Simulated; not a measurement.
**Do the potentials matter for GW? WSe2 (P6_3/mmc) at Γ**

How far do the atomic datasets move the G0W0 levels of WSe2 (P6_3/mmc)?

Main program and level: unnamed code; G0W0 on PBE, plane waves, several kinds of atomic data.

The database entry behind the starting cell differs from later determinations by our own check (a about 0.2 % long), so it need not match the best structure at ambient conditions.

## (1) The starting structure

The structure is hexagonal, space group P6_3/mmc (No. 194). The conventional cell has a = 3.290 Å, b = 3.290 Å, c = 12.970 Å, α = 90.00°, β = 90.00°, γ = 120.00°. Nearest to W lie 6 Se at 2.53 Å. Nearest to Se lie 3 W at 2.53 Å. Farther neighbours and most contacts between anions are not listed.

The cell and positions come from the Crystallography Open Database and are kept as given unless a step says otherwise. Spin-orbit coupling is left out unless a step names it.

## (2) PAW set soft_1 data

Now the one-shot GW correction: screening in the RPA, then the self-energy of the levels asked for. This step takes PAW set soft_1 files.

This step: G0W0 on PBE, plane waves, PAW; PAW set soft_1.

input.yaml

```yaml
crystal:
  lattice:
    - [3.29, 0.0, 0.0]
    - [-1.645, 2.8492235785, 0.0]
    - [0.0, 0.0, 12.97]
  atoms:
    - { symbol: W, position: [0.3333333333, 0.6666666667, 0.25] }
    - { symbol: W, position: [0.6666666667, 0.3333333333, 0.75] }
    - { symbol: Se, position: [0.3333333333, 0.6666666667, 0.621] }
    - { symbol: Se, position: [0.6666666667, 0.3333333333, 0.121] }
    - { symbol: Se, position: [0.3333333333, 0.6666666667, 0.879] }
    - { symbol: Se, position: [0.6666666667, 0.3333333333, 0.379] }
kpoints:
  mp_grid: { grid: [6, 6, 2] }
hamiltonian:
  xc: pbe
  pseudopotentials: { kind: paw, paw: { folder: soft_1 } }
scf:
  occupations: { method: fixed }
gw:
  n_empty_bands: 507
  ecut_chi: 150.0
  qp_bands: [v6, c3]
  qp_kpoints: [[0, 0, 0]]
  screening: { model: contour_deformation }
```

Started as:

```
$ dft run input.yaml --threads 3 --pin off --max-ram 92160MiB --backend cuda --events-out ev --progress --plain --runs-dir out --devices 1 --max-vram 13GiB
```

Numbers of over 12 decimals in the logs are rounded to 6 here.

Output:

```text
GPUs: using 1 of 1 available (devices: 1).
Engine: dft, x86_64-unknown-linux-gnu
Pseudopotentials: kind: paw
Pseudopotential: W, paw, valence charge 14, recommended cutoff 420 eV (normal), soft_1/W.paw
Pseudopotential: Se, paw, valence charge 16, recommended cutoff 420 eV (normal), soft_1/Se.paw
Functional definition: PBE
  parameter kappa = 0.804
  parameter beta = 0.066725
  exchange = pbe_x(kappa = kappa, mu = beta*pi^2/3)
  correlation = pbe_c(beta = beta)
device memory: the entry about to start is reckoned to put 2.5 GiB on a device that reports 50.9 GiB free (of which the cap on the GPU budget leaves the run 13.0 GiB)
GPU FFT provider: cuFFT
GPU libraries: cuBLAS 13.8.2, cuFFT 12.4.0, cuSOLVER 12.3.4
Crystal: 6 atoms, lattice volume = 121.580 Å³
Basis set: ecut = 420 eV, 2419 PW (Γ)
Bands: 56, of which v1, the nominal top of the filled ones, is band 46 counted from 1 (45 counted from 0)
Symmetry: 24 space group operations
Space group: P63/mmc (ITA 194), of the structure as read, at distance tolerance 5.0e-5 Å
k-points: 14 of 72
Non-local potential: W, projectors of the file, l = 0: 3, l = 1: 2, l = 2: 2, l = 3: 1
Non-local potential: Se, projectors of the file, l = 0: 2, l = 1: 2, l = 2: 3, l = 3: 1
PAW form: soft (Blöchl's): semilocal exchange-correlation on the pseudo side does not see the compensation charge
PAW one-centre angular grid: W, 590 points (default); XC on 64 Gauss nodes
PAW one-centre angular grid: Se, 590 points (default); XC on 64 Gauss nodes
Initial density: superposition of atomic densities (chi_scale 0.1, normalization cell, long waves kept (reshape's long-wave potential 0.04 eV rms))
Initial wavefunctions: pseudopotential atomic-orbital guess
GPU buffer pool allocated for 51840 grid points (all kernels)
GPU transforms: local potential and band sums: pruned to the plane-wave sphere, on 24×24×90
Functional: x = pbe(κ = 0.804, μ = 0.219515), c = pbe(β = 0.066725)
SCF iter   1: F=—  HF=-42652.436899 eV  |F-HF|=—  |Δ(HF+E_count)|=         —  Δρ=3.59e-2  dr2=5.38e0  ethr=3.10e-3  ⟨swp⟩=4.9  Hψ=2428  notcnv=0  defer=76
preconditioner: auto → Resta (q_TF=auto, 2.604 Å⁻¹)  ε∞=6.1  [insulator: Δε(μ)=0.871 eV  Ē_g=8.975 eV  n_scr=40 (ndim 8)  ℏωp=20.2 eV  f_vac=0.022  ε∞_Penn≈6.1]
SCF iter   2: F=—  HF=-42651.661559 eV  |F-HF|=—  |Δ(HF+E_count)|=   7.75e-1  Δρ=2.24e-2  dr2=8.18e-1  ethr=3.10e-3  ⟨swp⟩=2.0  Hψ=1057  notcnv=0  defer=55
SCF iter   3: F=—  HF=-42651.480586 eV  |F-HF|=—  |Δ(HF+E_count)|=   1.81e-1  Δρ=8.63e-3  dr2=2.56e-1  ethr=8.89e-4  ⟨swp⟩=2.1  Hψ=995  notcnv=0  defer=93
SCF iter   4: F=—  HF=-42651.437594 eV  |F-HF|=—  |Δ(HF+E_count)|=   4.30e-2  Δρ=2.38e-3  dr2=9.22e-3  ethr=2.78e-4  ⟨swp⟩=2.0  Hψ=977  notcnv=0  defer=104
SCF iter   5: F=—  HF=-42651.438794 eV  |F-HF|=—  |Δ(HF+E_count)|=   1.20e-3  Δρ=1.03e-3  dr2=2.09e-3  ethr=1.00e-5  ⟨swp⟩=2.0  Hψ=1470  notcnv=0  defer=110
SCF iter   6: F=—  HF=-42651.439694 eV  |F-HF|=—  |Δ(HF+E_count)|=   9.00e-4  Δρ=4.11e-4  dr2=2.19e-4  ethr=2.27e-6  ⟨swp⟩=2.0  Hψ=1385  notcnv=0  defer=110
SCF iter   7: F=—  HF=-42651.440002 eV  |F-HF|=—  |Δ(HF+E_count)|=   3.08e-4  Δρ=9.44e-5  dr2=1.01e-5  ethr=2.38e-7  ⟨swp⟩=2.0  Hψ=1013  notcnv=0  defer=91
SCF iter   8: F=—  HF=-42651.440013 eV  |F-HF|=—  |Δ(HF+E_count)|=   1.16e-5  Δρ=3.20e-5  dr2=1.18e-6  ethr=1.10e-8  ⟨swp⟩=2.0  Hψ=1376  notcnv=0  defer=36
SCF iter   9: F=-42651.440017 eV  HF=-42651.440017 eV  |F-HF|=3.36e-8  |Δ(HF+E_count)|=   3.28e-6  Δρ=9.12e-6  dr2=6.79e-8  ethr=1.09e-10  ⟨swp⟩=9.3  Hψ=2922  notcnv=0
SCF 1 converged in 9 iterations: F = -42651.440017 eV  dr2 = 6.79e-8
[...]
device memory: the entry about to start is reckoned to put 3.2 GiB (of the 3.2 GiB reckoned in all, the device holds 0.1 GiB already) on a device that reports 48.3 GiB free (of which the cap on the GPU budget leaves the run 13.0 GiB)
NSCF: frozen V_eff on 14 k-points
[...]
device memory: the entry about to start is reckoned to put 5.2 GiB on a device that reports 47.7 GiB free (of which the cap on the GPU budget leaves the run 13.0 GiB)
NSCF: frozen V_eff on 14 k-points
G₀W₀ screening: q 1/14
[... further progress lines ...]
SCF converged after 9 iterations
Free energy (F): -42651.440017 eV
Harris-Foulkes:  -42651.440017 eV  (|F-HF|=3.36e-8)
Internal energy: -42651.440017 eV  (E = F + TS)
E sigma→0 (E₀):  -42651.440017 eV
Fermi energy:    12.576123 eV
--- Per-component energies (eV) ---
  E_band       = -1718.696041
  E_kinetic    = 1290.200577
  E_local      = -12213.743652  (includes V_loc(G=0)·N_el)
  E_nonlocal   = -1467.617860
  E_hartree    = 6287.609021
  E_xc         = -878.015504
  E_vxc        = -827.406295  (∫ρ·V_xc dr)
  E_paw        = -25675.025940  (= ΣΔE_a)
  E_vpaw       = -1075.345113  (= ΣTr[D̂ρ^β])
  E_aug_tail   = -0.001203  (compensation charges beyond the density's cutoff)
  E_ewald      = -9994.845457
  E_smearing   = -0.000000  (= −TS)
  E_closure    = 0.000000  (closes the sum)
  Σ components = -42651.440017   (vs F -42651.440017, Δ=0.00e0)
--- Band table (eV; the first three rows and the last of 14) ---
  k-point 0: bands = [... 42 lower, 11.0759, 11.4717, 11.5078, 12.5761, 15.2155, 15.2155, 15.2660, 15.2660, ... 6 higher]
  k-point 1: bands = [... 42 lower, 11.0483, 11.0483, 12.3595, 12.3595, 15.2210, 15.2210, 15.2210, 15.2210, ... 6 higher]
  k-point 2: bands = [... 42 lower, 10.7299, 11.4907, 11.5224, 11.9074, 14.2299, 14.7628, 14.8354, 14.9062, ... 6 higher]
  k-point 13: bands = [... 42 lower, 9.8412, 9.8412, 12.2385, 12.2385, 13.9043, 13.9043, 15.0087, 15.0087, ... 6 higher]
--- G₀W₀: contour deformation, 7 samples at zero and on the imaginary axis and 1 off it, 72 q-points, 507 empty bands' worth ---
  eigenvalues of the whole cell's RPA ε∞ on this k-mesh (on a slab, of 1 + 4πα/V) = 7.1213, 15.2997, 15.2997; static W/v taken at q = 0 is 0.068809
  bands read: the sum over 553 bands ends inside a degenerate multiplet in 7 slots, whose members it reads at an even weight; the widest, k=1: bands 553 to 554 (counted from 1) at 1/2 each
    ik  band        ε_KS         Σx   Σc(E_QP)       V_xc       Z   E_QP_lin       E_QP  E_QP is
     0    41     11.0206   -20.0094     1.2316   -18.4047  0.7549    10.6451    10.6476  root
     0    42     11.0759   -20.0809     1.1834   -18.5348  0.7554    10.7109    10.7131  root
     0    43     11.0759   -20.0809     1.1834   -18.5348  0.7554    10.7109    10.7131  root
     0    44     11.4717   -18.1583     0.9657   -16.8799  0.7424    11.1570    11.1590  root
     0    45     11.5078   -18.1619     1.6235   -15.9522  0.7682    10.9156    10.9216  root
     0    46     12.5761   -19.3869     0.3720   -18.7638  0.7523    12.3243    12.3250  root
     0    47     15.2155   -13.8816    -4.1904   -18.2172  0.7556    15.3610    15.3606  root
     0    48     15.2155   -13.8816    -4.1904   -18.2172  0.7556    15.3610    15.3606  root
     0    49     15.2660   -13.7556    -4.2091   -18.1026  0.7555    15.4043    15.4039  root
```

Run time: 32 s. Hardware: 1 × NVIDIA H100 80GB HBM3 (shared by 6 runs) with 3 threads of AMD EPYC 7R13 (Zen 3), shared host; peak memory 1.6 GiB; 48 s of CPU time.

Numbers from this step:

```yaml
bands_summed: 553
rpa_eps_infinity_on_this_mesh_eigenvalues: 7.121, 15.30, 15.30
plane_waves_in_the_screening_matrix: 523
q_points_in_the_mesh: 72
least_direct_g0w0_gap_on_the_computed_points: 3.036 eV
```

## (3) Hard PAW data

This step: G0W0 on PBE, plane waves, PAW.

Changes to input.yaml since step 2:

```diff
@@ -16,3 +16,3 @@
   xc: pbe
-  pseudopotentials: { kind: paw, paw: { folder: soft_1 } }
+  pseudopotentials: { kind: paw, source: dft }
 scf:
```

Output:

```text
GPUs: using 1 of 1 available (devices: 1).
[...]
GPU FFT provider: cuFFT
GPU libraries: cuBLAS 13.8.2, cuFFT 12.4.0, cuSOLVER 12.3.4
Crystal: 6 atoms, lattice volume = 121.580 Å³
Basis set: ecut = 760 eV, 5861 PW (Γ)
Bands: 72, of which v1, the nominal top of the filled ones, is band 60 counted from 1 (59 counted from 0)
[... 1 set-up line left out ...]
[...]
k-points: 14 of 72
[...]
GPU buffer pool allocated for 108000 grid points (all kernels)
[...]
SCF iter   1: F=—  HF=-57643.637801 eV  |F-HF|=—  |Δ(HF+E_count)|=         —  Δρ=4.27e-2  dr2=9.13e0  ethr=3.10e-3  ⟨swp⟩=5.0  Hψ=3309  notcnv=0  defer=120
[...]
SCF iter  10: F=-57642.162479 eV  HF=-57642.162479 eV  |F-HF|=5.25e-9  |Δ(HF+E_count)|=   4.31e-7  Δρ=2.25e-6  dr2=4.48e-9  ethr=8.33e-11  ⟨swp⟩=11.1  Hψ=3745  notcnv=0
SCF 1 converged in 10 iterations: F = -57642.162479 eV  dr2 = 4.48e-9
[...]
NSCF: frozen V_eff on 14 k-points
[...]
G₀W₀ screening: q 1/14
[... further progress lines ...]
SCF converged after 10 iterations
Free energy (F): -57642.162479 eV
[...]
Internal energy: -57642.162479 eV  (E = F + TS)
E sigma→0 (E₀):  -57642.162479 eV
Fermi energy:    14.919853 eV
[...]
--- Band table (eV; the first three rows and the last of 14) ---
  k-point 0: bands = [... 56 lower, 13.4219, 13.8160, 13.8535, 14.9199, 17.5607, 17.5607, 17.6112, 17.6112, ... 8 higher]
  k-point 1: bands = [... 56 lower, 13.3943, 13.3943, 14.7035, 14.7035, 17.5663, 17.5663, 17.5663, 17.5663, ... 8 higher]
  k-point 2: bands = [... 56 lower, 13.0758, 13.8350, 13.8674, 14.2514, 16.5751, 17.1079, 17.1806, 17.2513, ... 8 higher]
  k-point 13: bands = [... 56 lower, 12.1853, 12.1853, 14.5838, 14.5838, 16.2499, 16.2499, 17.3529, 17.3529, ... 8 higher]
[...]
0    55     13.3667   -20.0352     1.2212   -18.4231  0.7548    12.9730    12.9758  root
     0    56     13.4219   -20.1068     1.1728   -18.5532  0.7554    13.0385    13.0410  root
     0    57     13.4219   -20.1068     1.1728   -18.5532  0.7554    13.0385    13.0410  root
     0    58     13.8160   -18.1733     0.9565   -16.8867  0.7423    13.4837    13.4859  root
     0    59     13.8535   -18.1827     1.6156   -15.9694  0.7686    13.2495    13.2558  root
     0    60     14.9199   -19.3932     0.3598   -18.7634  0.7522    14.6491    14.6498  root
     0    61     17.5607   -13.9012    -4.2074   -18.2348  0.7557    17.6872    17.6869  root
     0    62     17.5607   -13.9012    -4.2074   -18.2348  0.7557    17.6872    17.6869  root
     0    63     17.6112   -13.7772    -4.2256   -18.1219  0.7556    17.7305    17.7302  root
```

Elapsed: 42 s, on 1 × NVIDIA H100 80GB HBM3 (shared by 6 runs) with 3 threads; peak memory 2.2 GiB.

Numbers from this step:

* bands summed: 567
* RPA ε∞ on this mesh (eigenvalues): 7.122, 15.31, 15.31
* plane waves in the screening matrix: 523
* q-points in the mesh: 72
* least direct G0W0 gap on the computed points: 3.037 eV

## (4) Norm-conserving data

This step: G0W0 on PBE, plane waves, norm-conserving pseudopotentials.

Changes to input.yaml since step 3:

```diff
@@ -16,3 +16,3 @@
   xc: pbe
-  pseudopotentials: { kind: paw, source: dft }
+  pseudopotentials: { kind: nc }
 scf:
```

Output:

```text
GPUs: using 1 of 1 available (devices: 1).
[...]
GPU FFT provider: cuFFT
GPU libraries: cuBLAS 13.8.2, cuFFT 12.4.0, cuSOLVER 12.3.4
Crystal: 6 atoms, lattice volume = 121.580 Å³
Basis set: ecut = 1170.089609 eV, 11047 PW (Γ)
Bands: 56, of which v1, the nominal top of the filled ones, is band 46 counted from 1 (45 counted from 0)
[... 1 set-up line left out ...]
[...]
k-points: 14 of 72
[...]
0    44     12.2792   -18.1083     0.9251   -16.8644  0.7420    11.9584    11.9604  root
     0    45     12.3242   -18.1288     1.6383   -15.9252  0.7682    11.7533    11.7589  root
     0    46     13.3885   -19.3274     0.3299   -18.7442  0.7520    13.1345    13.1352  root
     0    47     16.0198   -13.8413    -4.2092   -18.2032  0.7555    16.1730    16.1726  root
     0    48     16.0198   -13.8413    -4.2092   -18.2032  0.7555    16.1730    16.1726  root
     0    49     16.0705   -13.7168    -4.2258   -18.0895  0.7554    16.2177    16.2173  root
[key lines of the parts left out:]
SCF converged after 8 iterations
Free energy (F): -17327.346219 eV
Fermi energy:    13.388541 eV
```

Elapsed: 67 s, on 1 × NVIDIA H100 80GB HBM3 (shared by 6 runs) with 3 threads; peak memory 3 GiB; 1.8 min of CPU time.

This step gave:

```yaml
bands_summed: 553
rpa_eps_infinity_on_this_mesh_eigenvalues: 7.155, 15.34, 15.34
plane_waves_in_the_screening_matrix: 523
least_direct_g0w0_gap_on_the_computed_points: 3.037 eV
```

## (5) All-electron data

This step: G0W0 on PBE, plane waves, all-electron datasets made for the crystal.

Changes to input.yaml since step 4:

```diff
@@ -16,3 +16,3 @@
   xc: pbe
-  pseudopotentials: { kind: nc }
+  pseudopotentials: { kind: all_electron }
 scf:
```

Output:

```text
GPUs: using 1 of 1 available (devices: 1).
[...]
GPU FFT provider: cuFFT
GPU libraries: cuBLAS 13.8.2, cuFFT 12.4.0, cuSOLVER 12.3.4
Crystal: 6 atoms, lattice volume = 121.580 Å³
Basis set: ecut = 3630 eV, 60253 PW (Γ), exchange–correlation on 144×144×512 points (8 copies of the dense FFT grid, shifted against one another)
Bands: 171, of which v1, the nominal top of the filled ones, is band 142 counted from 1 (141 counted from 0)
[...]
0   140     21.0398   -18.1667     0.9557   -16.8924  0.7423    20.7193    20.7212  root
     0   141     21.0757   -18.1832     1.6252   -15.9791  0.7686    20.4908    20.4968  root
     0   142     22.1431   -19.3850     0.3605   -18.7699  0.7522    21.8878    21.8885  root
     0   143     24.7843   -13.8886    -4.2037   -18.2380  0.7557    24.9304    24.9300  root
     0   144     24.7843   -13.8886    -4.2037   -18.2380  0.7557    24.9304    24.9300  root
     0   145     24.8347   -13.7648    -4.2216   -18.1251  0.7557    24.9739    24.9735  root
[key lines of the parts left out:]
SCF converged after 11 iterations
Free energy (F): -1142910.346113 eV
Fermi energy:    22.143094 eV
```

Elapsed: 8.1 min, on 1 × NVIDIA H100 80GB HBM3 (shared by 6 runs) with 3 threads; peak memory 14 GiB.

Numbers from this step:

```yaml
bands_summed: 649
rpa_eps_infinity_on_this_mesh_eigenvalues: 7.118, 15.30, 15.30
plane_waves_in_the_screening_matrix: 523
least_direct_g0w0_gap_on_the_computed_points: 3.041 eV
```

## (6) The levels at Γ

PBE levels at Γ, in eV from the top filled level at Γ, which need not be the valence top:

| band | PAW set soft_1 | hard PAW | norm-conserving | all-electron |
| --- | --- | --- | --- | --- |
| v6 | -1.556 | -1.553 | -1.560 | -1.553 |
| v5 | -1.500 | -1.498 | -1.505 | -1.497 |
| v4 | -1.500 | -1.498 | -1.505 | -1.497 |
| v3 | -1.104 | -1.104 | -1.109 | -1.103 |
| v2 | -1.068 | -1.066 | -1.064 | -1.067 |
| v1 | 0.000 | 0.000 | 0.000 | 0.000 |
| c1 | 2.639 | 2.641 | 2.631 | 2.641 |
| c2 | 2.639 | 2.641 | 2.631 | 2.641 |
| c3 | 2.690 | 2.691 | 2.682 | 2.692 |

G0W0 levels at Γ, in eV from the top filled level at Γ, which need not be the valence top:

| band | PAW set soft_1 | hard PAW | norm-conserving | all-electron |
| --- | --- | --- | --- | --- |
| v6 | -1.677 | -1.674 | -1.676 | -1.672 |
| v5 | -1.612 | -1.609 | -1.611 | -1.607 |
| v4 | -1.612 | -1.609 | -1.611 | -1.607 |
| v3 | -1.166 | -1.164 | -1.175 | -1.167 |
| v2 | -1.403 | -1.394 | -1.376 | -1.392 |
| v1 | 0.000 | 0.000 | 0.000 | 0.000 |
| c1 | 3.036 | 3.037 | 3.037 | 3.041 |
| c2 | 3.036 | 3.037 | 3.037 | 3.041 |
| c3 | 3.079 | 3.080 | 3.082 | 3.085 |

Times are wall times on 1 × NVIDIA H100 80GB HBM3 (shared by 6 runs) with 3 threads of AMD EPYC 7R13 (Zen 3), shared host, good to a factor of about two.

| data | cutoff (eV) | plane waves | electrons | time | host memory (GiB) |
| --- | --- | --- | --- | --- | --- |
| PAW set soft_1 | 420 | 2419 | 92.0 | 32 s | 1.6 |
| hard PAW | 760 | 5861 | 120.0 | 42 s | 2.2 |
| norm-conserving | 1170 | 11047 | 92.0 | 67 s | 3.0 |
| all-electron | 3630 | 60253 | 284.0 | 8.1 min | 14 |

## (7) Results

```
PAW set soft_1  : direct gap at Γ 3.04 eV (start 2.64 eV)
hard PAW        : direct gap at Γ 3.04 eV (start 2.64 eV)
norm-conserving : direct gap at Γ 3.04 eV (start 2.63 eV)
all-electron    : direct gap at Γ 3.04 eV (start 2.64 eV)
settings        : 6×6×2 mesh, 507 empty bands, screening to 150 eV
```

**Reading.** Against the all-electron run, the direct G0W0 gap at Γ differs by −0.01 eV (PAW set soft_1), −0.004 eV (hard PAW) and −0.004 eV (norm-conserving), and the starting gap by −0.002, −0.0004 and −0.01 eV. The largest difference in any level is +0.02 eV, for v2 on norm-conserving data. All runs share mesh, empty bands and screening cutoff, which are modest; harder data converge more slowly in bands, so part of the differences is basis error. The many-body steps are scalar-relativistic: spin-orbit coupling is not in them.

[Paths, hosts, dates, memory and timing lines, banners, echoed tables and standing remarks are left out of the program output.]

[Logs are printed without paths, hosts, clocks, repeated set-up lines and the standing remarks that a program may print on its own settings, such as how far it seeks lower states.]

[Runs of the session that timed out or met a known fault of the program may be left out.]

[Cells called generated may have been cut or substituted from an entry of the Crystallography Open Database or the Materials Project.]

[Hosts, paths, dates, database ids (printed as entryN), source tags and the programs' standing remarks are cut or masked in the printed files.]
